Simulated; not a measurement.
# Sr_Hf (+1) in a 96-atom cell of HfO2 (P2_1/c), part 2 of 2

One charge state (+1) of a substitutional impurity in HfO2 (P2_1/c), run in a cell of 96 host atoms with 1 Hf taken out and 1 Sr put in.

Plane-wave PAW DFT, r2SCAN; relaxation and single points of a defect supercell at fixed charge in a uniform background.

So far: The starting structure; Geometry, r2SCAN.

**3. Levels and charges at this geometry**

Level of this step: plane-wave PAW DFT, r2SCAN; single point of a charged defect supercell on the structure relaxed with r2SCAN; PAW set soft_1.

The relaxed structure is kept and the sampling changed to a 2×2×2 shifted mesh. This run also reports how far each state near the gap is spread, and the spin density at the nuclei.

The sampling is now a 2×2×2 shifted mesh.

Contents of qp1_M1.point/input.yaml:

```yaml
crystal:
  checkpoint: "../qp1_M1.relax.run"
  host: checkpoint
total_charge: 1
basis:
  ecutwfc: 500
  xc_grid: 2
hamiltonian:
  xc: r2scan
  pseudopotentials: { kind: paw, paw: { folder: soft_1 } }
kpoints:
  mp_grid: { grid: [2, 2, 2], shift: [0.5, 0.5, 0.5] }
magnetization:
  spin_polarized: true
  initial_magnetization: 1
  spin_locking: { lock_magnetization: hard }
scf:
  occupations: { method: fermi_dirac, width: 0.01 }
  max_iter: 60
output:
  forces: true
  eigenvalues: true
  charged_corrections:
    epsilon: [[5.04, 0.0, 0.14], [0.0, 5.07, 0.0], [0.14, 0.0, 4.75]]
    static_epsilon: [[20.65, 0.0, 1.35], [0.0, 18.84, 0.0], [1.35, 0.0, 15.26]]
    defect_position: [0.638089, 0.520914, 0.604131]
  eigenstates: { localisation: true }
  populations: true
  efg: {}
checkpoint:
  read: "../qp1_M1.relax.run"
  write: "../qp1_M1.point.run"
  compress: false
  write_wavefunctions: false
  write_every: 100000
```

Run with:

```
dft run input.yaml --threads 5 --pin off --max-ram 37683MiB --backend cuda --events-out ev --progress --plain --runs-dir out
```

Numbers of over 12 decimals in the logs are rounded to 6 here.

The log of the run:

```text
[...]
crystal.checkpoint: the structure is that of <dir>, a `relax` run, at its step 12: its result, under r2scan at a charge of 1 e; 96 atoms read, 0 with a starting moment; crystal.structure_sha256 for this input is
Sr, Hf: output.efg is read without spin–orbit coupling, which moves field gradients at and beside such atoms by some per cent and up to a factor of two; PAW files take it under magnetization.noncollinear and magnetization.spin_orbit
[...]
concurrent solve slots: 4 of 5 are kept, ahead of what memory takes: no pass of the eigensolver takes more rounds on 4
[...]
GPU FFT provider: cuFFT
GPU libraries: cuBLAS 13.8.2, cuFFT 12.4.0, cuSOLVER 12.3.4
Crystal: 96 atoms, lattice volume = 1107.655 Å³
Basis set: ecut = 500 eV, 28081 PW (Γ), exchange–correlation on 150×160×160 points (8 copies of the dense FFT grid, shifted against one another)
Bands: 720, of which v1, the nominal top of the filled ones, is band 600 counted from 1 (599 counted from 0)
Symmetry: 1 space group operations
[...]
k-points: 4 of 8 (time reversal used)
[...]
Stability of the state it starts from, as read at its close in the collinear treatment: not read, because the mixer in use, unlike msr1, does not test its closes by its own steps (another_mixer); its run was given moments
Starting moments: Σ|m| = 1 μB on 96 of 96 sites; this step starts from the density that it was given
[...]
GPU buffer pool allocated for 480000 grid points (all kernels)
[...]
SCF iter   9: F=-527894.511715 eV  HF=-527894.511715 eV  |F-HF|=5.59e-9  |Δ(HF+E_count)|=   7.87e-8  Δρ=1.20e-6 (↑1.19e-6 ↓1.20e-6)  dr2=3.98e-8  dr2_τ=5.83e-10  dr2_m=1.01e-9  M=1.000 μB ∫|m|=3.487 μB  ethr=8.34e-12  ⟨swp⟩=4.4  Hψ=15820  notcnv=0
SCF 1 converged in 9 iterations: F = -527894.511715 eV  dr2 = 3.98e-8
[...]
some or all of what a close reads of its open shells is tried by no SCF: some or all of their fillings by name were not asked, since the model of its bands would take too long in so large a cell. [...]
this state was not tested for a lower state beside it, because the mixer in use, unlike msr1, does not test its closes by its own steps (another_mixer; see scf.mixing.algorithm and scf.lower_state_search)
SCF converged after 9 iterations
Magnetization: 1.0000 μB (600.0000 up, 599.0000 down)
Absolute magnetization: 3.4981 μB (∫|ρ↑−ρ↓|, with the PAW one-centre terms)
[...]
Per-site moments (μB) at R_I (Å): [(0.000849216, 0.840947), (-0.00389648, 0.813438), (-0.000129629, 0.840968), [... 93 left out ...]
Free energy (F): -527894.511715 eV
[...]
Internal energy: -527894.511579 eV  (E = F + TS)
E sigma→0 (E₀):  -527894.511647 eV
Entropy (-TS):   -0.000136 eV (-0.001 meV/atom)
Fermi energy:    12.425610 (↑ 12.677363, ↓ 12.422305) eV
[...]
--- Forces (eV/Å), atoms counted from 1 ---
  atom   1  Hf     0.00502480    -0.00393722     0.00146716
  atom   2  Hf    -0.00819676    -0.01768124     0.00628176
  [... 19 atoms left out ...]
  atom  22  O      0.00434677    -0.00065050     0.00142393
  [... 30 atoms left out ...]
  atom  53  O     -0.00184202    -0.00522511    -0.00139421
  [... 14 atoms left out ...]
  atom  68  O      0.00439144     0.00517904     0.00764869
  [... 4 atoms left out ...]
  atom  73  Hf     0.00436437     0.00687438     0.00183213
  [... 10 atoms left out ...]
  atom  84  O      0.00795142     0.00472282    -0.00065165
  [... 2 atoms left out ...]
  atom  87  Hf     0.00026116     0.00637636     0.00912495
  atom  88  Sr    -0.00137428    -0.00152449    -0.00456028
  [... 1 atom left out ...]
  atom  90  O     -0.00918847     0.00787006    -0.01112117
  atom  91  O      0.00410799    -0.00025302    -0.00436754
  [... 1 atom left out ...]
  atom  93  O     -0.00810846    -0.00306542    -0.00722764
  [... 3 atoms left out ...]
  max |Σ_I F_I| component: 2.66e-3 eV/Å
--- PAW observables at the nuclei: V_zz in 10²¹ V/m², potentials from the cell's mean, atoms counted from 1 ---
  [... 42 lines on atoms farther from the defect left out ...]
  atom  22  O  V_zz =   +12.819313   η = 0.3098   by run symmetry: allowed
            electrostatic potential = -629.332520 V   contact ρ = 2157.832230 e/Å³   contact ρ_s (e/Å³): all electrons +0.710694, valence +1.609381
  [... 60 lines on atoms farther from the defect left out ...]
  atom  53  O  V_zz =    -1.248836   η = 0.8601   by run symmetry: allowed
[...]
atom  68  O  V_zz =    -2.884623   η = 0.2000   by run symmetry: allowed
[...]
atom  73  Hf V_zz =   +18.596524   η = 0.0839   by run symmetry: allowed
[...]
atom  84  O  V_zz =    -2.174006   η = 0.9389   by run symmetry: allowed
[...]
atom  87  Hf V_zz =    -8.836950   η = 0.5788   by run symmetry: allowed
[...]
atom  88  Sr V_zz =    -8.948848   η = 0.7132   by run symmetry: allowed
[...]
atom  90  O  V_zz =    -3.408786   η = 0.1995   by run symmetry: allowed
[...]
atom  91  O  V_zz =    -1.594243   η = 0.1376   by run symmetry: allowed
[...]
atom  93  O  V_zz =   +16.221008   η = 0.1615   by run symmetry: allowed
[...]
F Makov-Payne    = n/a  (the rows are of the electrons' constant alone; dft place-levels tells what screens the charge)
[...]
--- Band table (eV; the first three rows and the last of 8) ---
[...]
[... further k-points left out ...]
--- Löwdin populations: 96 sites ---
  site symbol       q [e]    m [muB]
     0     Hf     24.4905    -0.0066
     1     Hf     24.5362    -0.0243
  [... 19 atoms left out ...]
    21      O      6.6151     0.5379
  [... 30 atoms left out ...]
    52      O      6.7737    -0.0088
  [... 14 atoms left out ...]
    67      O      6.7873     0.0079
  [... 4 atoms left out ...]
    72     Hf     24.5044    -0.0004
  [... 10 atoms left out ...]
    83      O      6.7400     0.0099
  [... 2 atoms left out ...]
    86     Hf     24.4803    -0.0073
    87     Sr      8.2093     0.0044
  [... 1 atom left out ...]
    89      O      6.7771     0.0072
    90      O      6.7727     0.0142
  [... 1 atom left out ...]
    92      O      6.5804    -0.6254
  [... 3 atoms left out ...]
  spilling = 0.002800 (of n_electrons = 1199.000000)
```

Elapsed: 46 s, on 1 × NVIDIA H100 80GB HBM3 with 5 threads of AMD EPYC 7R13 (Zen 3), shared host; peak memory 5.2 GiB.

In the SCF lines HF is the Harris–Foulkes energy and dr2 the Hartree energy of the density residual, in eV; the loop may stop once dr2 is under the threshold and the program's other checks hold. Hψ counts applications of the Hamiltonian.

Under r2SCAN at a 2×2×2 shifted mesh the largest force component on this structure is 0.02 eV/Å.

States next to the filling edge at the first k-point, on the run's own zero (eigenstates.tsv). The participation number counts the atoms that a state is spread over, of 96; bands count from 0.

| spin | band | energy (eV) | occupation | participation | largest share on | share |
| --- | --- | --- | --- | --- | --- | --- |
| down | 593 | 12.067 | 1.00 | 40.6 | O72 | 0.07 |
| down | 594 | 12.087 | 1.00 | 42.0 | O84 | 0.06 |
| down | 595 | 12.096 | 1.00 | 30.7 | O70 | 0.08 |
| down | 596 | 12.162 | 1.00 | 34.7 | O84 | 0.08 |
| down | 597 | 12.249 | 1.00 | 19.9 | O71 | 0.15 |
| down | 598 | 12.349 | 1.00 | 13.8 | O84 | 0.14 |
| down | 599 | 12.490 | 0.00 | 18.5 | O71 | 0.11 |
| down | 600 | 13.355 | 0.00 | 3.0 | O22 | 0.45 |
| down | 601 | 17.318 | 0.00 | 58.4 | Hf14 | 0.04 |
| down | 602 | 17.370 | 0.00 | 49.1 | Hf74 | 0.04 |
| down | 603 | 17.536 | 0.00 | 54.1 | Hf75 | 0.04 |
| up | 594 | 12.005 | 1.00 | 40.7 | O91 | 0.07 |
| up | 595 | 12.053 | 1.00 | 37.5 | O72 | 0.07 |
| up | 596 | 12.106 | 1.00 | 40.9 | O47 | 0.07 |
| up | 597 | 12.170 | 1.00 | 14.2 | O84 | 0.22 |
| up | 598 | 12.231 | 1.00 | 25.3 | O36 | 0.07 |
| up | 599 | 12.350 | 1.00 | 13.6 | O84 | 0.15 |
| up | 600 | 13.006 | 0.00 | 3.0 | O93 | 0.52 |
| up | 601 | 17.319 | 0.00 | 58.8 | Hf14 | 0.04 |
| up | 602 | 17.372 | 0.00 | 49.6 | Hf26 | 0.04 |
| up | 603 | 17.535 | 0.00 | 53.9 | Hf75 | 0.04 |
| up | 604 | 17.634 | 0.00 | 55.7 | Hf51 | 0.05 |

Under r2SCAN at the first k-point of a 2×2×2 shifted mesh, the highest filled state is spin up, spread over 14 of 96 atoms, and the lowest empty one, 0.14 eV above it, is spin down, spread over 18 of 96 atoms.

Valence electrons by atom (Löwdin), nearest atoms first, with the excess over far atoms of the same element, which can also hold differences between inequivalent host sites (the log counts sites from 0):

| atom | distance from the centre (Å) | electrons | excess |
| --- | --- | --- | --- |
| Sr88 | 0.18 | 8.209 | - |
| O91 | 2.30 | 6.773 | 0.082 |
| O93 | 2.30 | 6.580 | -0.111 |
| O84 | 2.37 | 6.740 | 0.049 |
| O90 | 2.38 | 6.777 | 0.086 |
| O68 | 2.39 | 6.787 | 0.096 |
| O53 | 2.41 | 6.774 | 0.083 |
| O22 | 2.49 | 6.615 | -0.076 |

The largest moments in the atoms' spheres: O93 -0.54, O22 0.48, O5 0.38, O46 -0.27, O71 0.12, O70 0.08 μB.

From the caveats of place-levels on the r2SCAN run of this state at a 2×2×2 shifted mesh, each cut to its opening words:

- charge +1 (1 μB): it parts from the run at its places by a charge that spreads by about 2.6 Å along one vector (1.8 Å or more is wide), by its potential at epsilon [[5.04, 0, [...]
- charge +1 (1 μB): its displacements don't fall off away from the defect: farther atoms stand 0.033 Å off the host's places
- charge +1 (1 μB): flagged: stability check not made

**4. Summary of results**

| Property | Result |
| --- | --- |
| charge | +1 |
| total moment | 1.00 μB, locked in the input |
| energy gained in the first finished relaxation of this state as set up | 5.09 eV, from the randomly displaced start |
| largest displacement from the ideal sites | 0.52 Å |
| neighbours of Sr88 | O 2.32, O 2.34, O 2.34, O 2.41, O 2.41, O 2.47, O 2.47 Å |
| move of Sr88 off its site | 0.18 Å |
| highest filled state at the first k-point | spin up, spread over 14 of 96 atoms |
| lowest empty state at the first k-point | 0.14 eV above it, spin down, spread over 18 of 96 atoms |
| largest moment in an atom's sphere | -0.54 μB on O93 |

In words: At charge +1 the cell relaxes by 5.09 eV from its start (a figure that depends in part on that start) in its first finished relaxation; after the last one (r2SCAN) atoms stand up to 0.52 Å from the ideal sites; at the first k-point the highest filled state is spread over 14 of 96 atoms and the lowest empty one lies 0.14 eV above it. place-levels (r2SCAN) holds charge +1 at 3 μB (lowest) and 1 μB (0.00 eV over the lowest), and puts (+1/0) at -0.04 eV (with band filling) above the valence top, with a gap of 4.60 eV. The energy fell by 5.089 eV from the randomly displaced start; against the sites as typed, O22 ends farthest off, by 0.52 Å, once the mean shift is taken out. Keep in mind: r2SCAN makes the gap too small and tends to spread out bound carriers; spin–orbit coupling, which can matter with heavy atoms, is left out.

[Logs are printed without paths, hosts, clocks, repeated set-up lines and the standing remarks that a program may print on its own settings, such as how far it seeks lower states.]

[Hosts, paths, dates, database ids (printed as entryN), source tags and the programs' standing remarks are cut or masked in the printed files.]

[A defect's name tells the site on which it was built; relaxed atoms can leave that site.]

[For some hosts the program warned that the k-mesh of the response run may be too coarse for force constants and the static dielectric constant; such warnings are not shown here.]
